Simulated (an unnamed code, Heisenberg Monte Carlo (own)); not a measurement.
# MnSb: the spin model worked by hand

Task: from a short table of exchange couplings for MnSb, derive the molecular field and what follows from it.

Main program and level: unnamed code; PBEsol; plane-wave spin-polarised DFT, collinear, default PAW files, exchange couplings from one run's states.

The database entry behind the starting cell differs from later determinations by our own check (a about 0.5 % long), so it need not match the best structure at ambient conditions.

In doubt: couplings from runs with rigid moments are approximate, which bears on exchange couplings and what follows from them.

### Step 1. The structure

Symmetry: P6_3/mmc, No. 194, hexagonal system. The conventional cell has a = 4.150 Å, b = 4.150 Å, c = 5.780 Å, α = 90.00°, β = 90.00°, γ = 120.00°. Nearest to Mn lie 6 Sb at 2.80 Å and 2 Mn at 2.89 Å. Nearest to Sb lie 6 Mn at 2.80 Å. Farther neighbours are not listed.

### Step 2. The couplings

File input.yaml:

```yaml
crystal:
  lattice:
    - [4.15, 0.0, 0.0]
    - [-2.075, 3.5940054257, 0.0]
    - [0.0, 0.0, 5.78]
  atoms:
    - { symbol: Mn, position: [0.0, 0.0, 0.0], spin: 3.4 }
    - { symbol: Mn, position: [0.0, 0.0, 0.5], spin: 3.4 }
    - { symbol: Sb, position: [0.3333333333, 0.6666666667, 0.25] }
    - { symbol: Sb, position: [0.6666666667, 0.3333333333, 0.75] }
magnetization:
  spin_polarized: true
kpoints:
  mp_grid: { grid: [12, 12, 8] }
  band_path:
    path:
      - [0.0, 0.0, 0.0]
      - [0.5, 0.0, 0.0]
      - [0.3333333333, 0.3333333333, 0.0]
      - [0.0, 0.0, 0.0]
      - [0.0, 0.0, 0.5]
      - [0.5, 0.0, 0.5]
      - [0.3333333333, 0.3333333333, 0.5]
    npoints: 11
hamiltonian:
  xc: pbesol
scf:
  occupations: { method: fermi_dirac, width: 0.15 }
  lower_state_search: "off"
output:
  write_bands: true
  eigenstates:
    nscf_kmesh: { grid: [12, 12, 8] }
    top_band: c60
    exchange_couplings: { magnetic: [{ species: Mn }], moments: rigid }
checkpoint:
  read: ground.run
```

Run with:

```sh
dft run input.yaml --threads 4 --pin off --max-ram 8192MiB --backend cpu --events-out ev --progress --plain --runs-dir out
```

Numbers of over 12 decimals in the logs are rounded to 6 here.

Log:

```text
[...]
k-point 0 ↑: bands = [... 26 lower, 9.3510, 9.3510, 10.0791, 10.0791, 11.4152, 12.3631, 12.3631, 14.1676, ... 8 higher]
  k-point 1 ↑: bands = [... 26 lower, 9.2985, 9.2985, 9.9926, 9.9926, 11.3356, 12.4993, 12.4993, 13.9860, ... 8 higher]
  k-point 2 ↑: bands = [... 26 lower, 9.1463, 9.1463, 9.8011, 9.8011, 11.1550, 12.8345, 12.8345, 13.0219, ... 8 higher]
  k-point 94 ↓: bands = [... 26 lower, 12.3753, 12.3753, 12.5622, 12.5622, 13.0052, 13.0052, 13.2609, 13.2609, ... 8 higher]
[key lines of the parts left out:]
SCF converged after 3 iterations
Magnetization: 6.6314 μB (33.3157 up, 26.6843 down)
Free energy (F): -20553.423459 eV
Fermi energy:    11.886611 eV
```

It took 20 s on 4 threads of Intel Xeon 6975P-C (Granite Rapids), shared host; peak memory 1.1 GiB.

This run about the ferromagnetic state, at rigid moments, gave the couplings below. The convention is E = −Σ J_ij e_i·e_j over ordered pairs of unit vectors, so every pair counts twice and J > 0 favours parallel moments. The Mn atoms that carry the moments see the same couplings, so one of them stands for all; s is +1 for neighbours whose moment is parallel in this state and −1 for opposed ones.

```csv
distance (Å),neighbours z,s,J (meV)
2.89,2,+1,13.7
4.15,6,+1,5.02
5.06,12,+1,0.295
5.78,2,+1,-3.36
7.12,12,+1,0.0875
7.19,6,+1,-0.493
7.75,12,+1,1.37
8.30,6,+1,0.176
8.67,2,+1,-0.349
8.79,12,+1,-0.281
9.22,6,+1,0.566
9.22,6,+1,1.02
```

Shells beyond 9.22 Å are left out: from this cut on the running sum stays, over the next shells, within 2.5 % of the sum out to 11.4 Å, so closeness to the program's value is partly built in; the exercise shows the formula.

### Step 3. The molecular field

In mean field each spin sees h = 2 J₀ m along its own direction, with J₀ = Σ z s J (the 2 comes from counting each pair twice). For classical unit spins m = coth x − 1/x with x = h/k_BT, which is x/3 for small x, so order sets in at k_BT = 2 J₀/3.

| distance (Å) | z × s × J | term (meV) | running J₀ (meV) | 2 J₀/3k_B (K) |
| --- | --- | --- | --- | --- |
| 2.89 | 2 × (+1) × (13.7) | 27.4 | 27.4 | 212 |
| 4.15 | 6 × (+1) × (5.02) | 30.1 | 57.5 | 445 |
| 5.06 | 12 × (+1) × (0.295) | 3.54 | 61.1 | 472 |
| 5.78 | 2 × (+1) × (-3.36) | -6.72 | 54.3 | 420 |
| 7.12 | 12 × (+1) × (0.0875) | 1.05 | 55.4 | 429 |
| 7.19 | 6 × (+1) × (-0.493) | -2.96 | 52.4 | 406 |
| 7.75 | 12 × (+1) × (1.37) | 16.4 | 68.9 | 533 |
| 8.30 | 6 × (+1) × (0.176) | 1.06 | 69.9 | 541 |
| 8.67 | 2 × (+1) × (-0.349) | -0.698 | 69.2 | 536 |
| 8.79 | 12 × (+1) × (-0.281) | -3.37 | 65.9 | 510 |
| 9.22 | 6 × (+1) × (0.566) | 3.40 | 69.3 | 536 |
| 9.22 | 6 × (+1) × (1.02) | 6.12 | 75.4 | 583 |

With k_B = 0.08617 meV/K: T = 2 × 75.37 / (3 × 0.08617) = 583 K. The program, summing all shells, gives 585 K.

### Step 4. Outcome

- J₀ from the table: 75.4 meV
- mean-field temperature by hand: 583 K
- mean-field temperature of the program: 585 K

The table gives J₀ = 75.4 meV and a mean-field temperature of 583 K, 0.38 % from the program's value. Summed by distance, the neighbours at 4.15 Å support the order most, with 30.1 meV. The negative terms, 4 of 12, work against the order and lower J₀ by 13.7 meV together. Fluctuations lower the estimate: 475 K by Tyablikov, 460 K by Monte Carlo (own code), smoothed heat-capacity peak and 520 K by its susceptibility peak, against 585 K in mean field.

To bear in mind: Couplings at another state differ pair by pair by 49 % of their summed size (both at rigid moments), so a Heisenberg model is only rough here. In sibling runs with other settings (the functional; 0 of 2 at rigid moments) the mean-field temperature, where this order stays the lowest by its couplings, runs from 491 to 578 K. This exercise is set only for crystals whose listed pairs give the program's mean-field value within 4 %, so that agreement is no test of the method. Temperatures are for classical spins of fixed length. Couplings at rigid moments can miss size and sign. The cell is a database entry; whether it is the phase that this substance takes at low temperature was not checked, so the results belong to this structure alone. The program's own search for lower states was off in the run that this rests on.

[Logs and program files are shortened in this print: banners, set-up blocks, solver, clock and traceback lines can be left out without a mark of their own.]

[Logs are printed without paths, hosts, clocks, repeated set-up lines and the standing remarks that a program may print on its own settings, such as how far it seeks lower states.]

[Hosts, paths, dates, database ids (printed as entryN), source tags and the programs' standing remarks are cut or masked in the printed files.]

[Where a cell is said to come from a database of computed structures, the database is the Materials Project.]
